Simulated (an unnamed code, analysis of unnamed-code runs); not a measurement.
# Reproducing a measured hyperfine coupling: V_K centre in CaF2, part 2 of 2

Aim: the hyperfine coupling of the V_K centre in CaF2, to be set beside the measurement. Set-up: PBE0, 96-site cell, PBE lattice, 420 eV, k: the zone centre alone, relaxed with the hybrid. The model is a cell of 96 host atoms. The isotropic coupling follows from the spin density at the nucleus, the nuclear g-factor and the total spin. Exact exchange opens the gap, stiffens bonds and lessens the self-interaction error, at many times the cost.

unnamed code; PBE0, 96-site cell, PBE lattice, 420 eV, k: the zone centre alone, relaxed with the hybrid.

So far: The starting structure; Relaxation, charge +1.

In doubt: the hybrid run may have settled on a false gap or state (step 2), so the values of those runs are not to be relied on.

## Step 2: Relaxation, charge +1 (continued)

Level of this step: plane-wave PAW DFT, PBE0; relaxation of all atoms of a defect supercell (unnamed code).

Relaxation path:

| step | energy less that of the first step (eV) | largest force component (eV/Å) |
| --- | --- | --- |
| 1 | 0.0000 | 2.3415 |
| 2 | -1.1582 | 0.3559 |
| 3 | -1.3224 | 0.2278 |
| 4 | -1.3541 | 0.0672 |
| 5 | -1.3409 | 0.1713 |
| 6 | -1.3611 | 0.0154 |

Relaxation step 5 was tried and not accepted.

Forces are held to the 8 operations that the run works with; a distortion that breaks them can't arise in this run.

The atoms that moved most (Å):

| atom | dx | dy | dz | length |
| --- | --- | --- | --- | --- |
| Ca16 | 0.000 | -0.173 | 0.173 | 0.245 |
| Ca27 | 0.000 | 0.173 | -0.173 | 0.245 |
| F54 | -0.147 | 0.000 | 0.000 | 0.147 |
| F60 | 0.147 | 0.000 | 0.000 | 0.147 |
| Ca85 | 0.048 | 0.076 | 0.076 | 0.118 |
| Ca37 | -0.048 | 0.076 | 0.076 | 0.118 |
| Ca50 | 0.048 | -0.076 | -0.076 | 0.118 |
| Ca2 | -0.048 | -0.076 | -0.076 | 0.118 |

Neighbours of the ideal centre at the end:

| atom | distance (Å) |
| --- | --- |
| F6 | 0.968 |
| F12 | 0.968 |
| Ca16 | 2.193 |
| Ca27 | 2.193 |
| F9 | 3.054 |
| F10 | 3.054 |
| F8 | 3.054 |
| F7 | 3.054 |
| F22 | 3.054 |
| F33 | 3.054 |
| F20 | 3.054 |
| F31 | 3.054 |

This step gave:

```
free energy                           : -110108.6359 eV
total moment                          : 1 μB
integral of the absolute spin density : 1.133 μB
spin contamination                    : 0.006162
```

The relaxation ends 14 meV an atom lower, with a largest force component of 0.015 eV/Å.

## Step 3: Contact spin densities

The relaxed structure is kept, and the final numbers are taken at the final level and k-points.

This step: plane-wave PAW DFT, PBE0; single point of a defect supercell.

Input file point/input.yaml:

```yaml
crystal:
  lattice:
    - [11.02087041, 0.0, 0.0]
    - [0.0, 11.02087041, 0.0]
    - [0.0, 0.0, 11.02087041]
  atoms:
    - { symbol: Ca, position: [-0.000172744, -0.001088205, -0.001088205] }
    - { symbol: Ca, position: [-0.004327757, 0.243065755, 0.243065755] }
[... 3 atom lines left out ...]
    - { symbol: F, position: [0.162207437, 0.375, 0.375] }
    - { symbol: F, position: [0.376786402, 0.128656345, 0.378434142] }
    - { symbol: F, position: [0.376786402, 0.378434142, 0.128656345] }
    - { symbol: F, position: [0.123213598, 0.128656345, 0.378434142] }
    - { symbol: F, position: [0.123213598, 0.378434142, 0.128656345] }
[... 1 atom line left out ...]
    - { symbol: F, position: [0.337792563, 0.375, 0.375] }
[... 3 atom lines left out ...]
    - { symbol: Ca, position: [0.25, 0.234286432, 0.515713568] }
[... 3 atom lines left out ...]
    - { symbol: F, position: [0.376786402, 0.371565858, 0.621343655] }
[... 1 atom line left out ...]
    - { symbol: F, position: [0.123213598, 0.371565858, 0.621343655] }
[... 4 atom lines left out ...]
    - { symbol: Ca, position: [0.25, 0.515713568, 0.234286432] }
[... 3 atom lines left out ...]
    - { symbol: F, position: [0.376786402, 0.621343655, 0.371565858] }
[... 1 atom line left out ...]
    - { symbol: F, position: [0.123213598, 0.621343655, 0.371565858] }
[... 62 atom lines left out ...]
    - { symbol: F, position: [0.874984228, 0.875, 0.875] }
total_charge: 1
basis:
  ecutwfc: 420
  xc_grid: 2
hamiltonian:
  xc: pbe0
kpoints:
  mp_grid: { grid: [1, 1, 1] }
magnetization:
  spin_polarized: true
  initial_magnetization: 1
  spin_locking: { lock_magnetization: hard }
scf:
  occupations: { method: fermi_dirac, width: 0.01 }
  max_iter: 120
output:
  forces: true
  efg: {}
  eigenvalues: true
checkpoint:
  read: "../relax.run"
```

The run is started by

```
$ dft run input.yaml --threads 4 --pin off --max-ram 14131MiB --backend cpu --events-out ev --progress --plain --runs-dir out
```

Numbers of over 12 decimals in the logs are rounded to 6 here.

What it wrote:

```text
[...]
Crystal: 96 atoms, lattice volume = 1338.590 Å³
Basis set: ecut = 420 eV, 26145 PW (Γ), exchange–correlation on 150×150×150 points (8 copies of the dense FFT grid, shifted against one another)
Bands: 480, of which v1, the nominal top of the filled ones, is band 384 counted from 1 (383 counted from 0)
Symmetry: 8 space group operations
[...]
k-points: 1
[...]
Stability of the state it starts from, as read at its close in the collinear treatment: not read, because the functional holds exact exchange (a hybrid, or Hartree-Fock), whose exchange loop this test does not read (fock_operator); its run was given moments
[...]
Frozen-core exchange: fock
[...]
atom   9  F  V_zz =    -0.598678   η = 0.3645   by run symmetry: allowed
[...]
atom  10  F  V_zz =    -0.598678   η = 0.3645   by run symmetry: allowed
[...]
atom  12  F  V_zz =   +26.766699   η = 0.0953   by run symmetry: allowed
[...]
atom  16  Ca V_zz =    +0.182688   η = 0.8069   by run symmetry: allowed
[...]
atom  22  F  V_zz =    -0.598678   η = 0.3645   by run symmetry: allowed
[...]
atom  27  Ca V_zz =    +0.182688   η = 0.8069   by run symmetry: allowed
[...]
atom  33  F  V_zz =    -0.598678   η = 0.3645   by run symmetry: allowed
[...]
--- Band table (eV) ---
[...]
[key lines of the parts left out:]
Magnetization: 1.0000 μB (384.0000 up, 383.0000 down)
Free energy (F): -110108.635899 eV
Fermi energy:    2.766820 (↑ 6.045283, ↓ 2.763328) eV
```

Elapsed: 8 min, on 4 threads of Arm Neoverse V2, shared host; peak memory 5.7 GiB; 32 min of CPU time.

Reading the cycles: dr2 is the Hartree energy of the density residual (eV), the measure of convergence; HF is the Harris–Foulkes estimate of the energy, which meets the free energy F at convergence.

Read from the output:

- free energy: -110108.6359 eV
- total moment: 1 μB
- integral of the absolute spin density: 1.133 μB
- spin contamination: 0.006162

The largest moments in the atoms' spheres: F6 0.48, F12 0.48, F60 0.01, F54 0.01, Ca16 0.00, Ca27 0.00 μB.

Contact couplings A = (2/3) μ0 ge μB gN μN ρs / (2S h), for each element's most abundant magnetic isotope:

| atom | isotope | distance from the centre (Å) | contact spin density (e/Å³) | A (MHz) |
| --- | --- | --- | --- | --- |
| F6 | 19F | 0.97 | 0.874 | 545.1 |
| F12 | 19F | 0.97 | 0.874 | 545.1 |
| F54 | 19F | 3.99 | 0.0149 | 9.3 |
| F60 | 19F | 3.99 | 0.0149 | 9.3 |
| Ca16 | 43Ca | 2.19 | -0.0565 | 2.5 |
| Ca27 | 43Ca | 2.19 | -0.0565 | 2.5 |
| F7 | 19F | 3.05 | -0.00207 | -1.3 |
| F8 | 19F | 3.05 | -0.00207 | -1.3 |
| F9 | 19F | 3.05 | -0.00207 | -1.3 |
| F10 | 19F | 3.05 | -0.00207 | -1.3 |

## Step 4: Outcome

- 19F of the F2- molecule, contact part: 545.1 MHz
- integral of the absolute spin density: 1.13 μB
- time of the whole chain: 1.6 h on 4 threads

In words: 19F of the F2- molecule, contact part: computed 545.1 MHz, measured 748.3 MHz; 203.1 MHz (27 %) below the measurement. Only the isotropic (Fermi contact) part is computed, with core polarisation; no vibrational averaging. Limits: the zone centre alone is a coarse sampling for this cell.

[Logs are printed without paths, hosts, clocks, repeated set-up lines and the standing remarks that a program may print on its own settings, such as how far it seeks lower states.]

[Hosts, paths, dates, database ids (printed as entryN), source tags and the programs' standing remarks are cut or masked in the printed files.]

[For some hosts the program warned that the k-mesh of the response run may be too coarse for force constants and the static dielectric constant; such warnings are not shown here.]
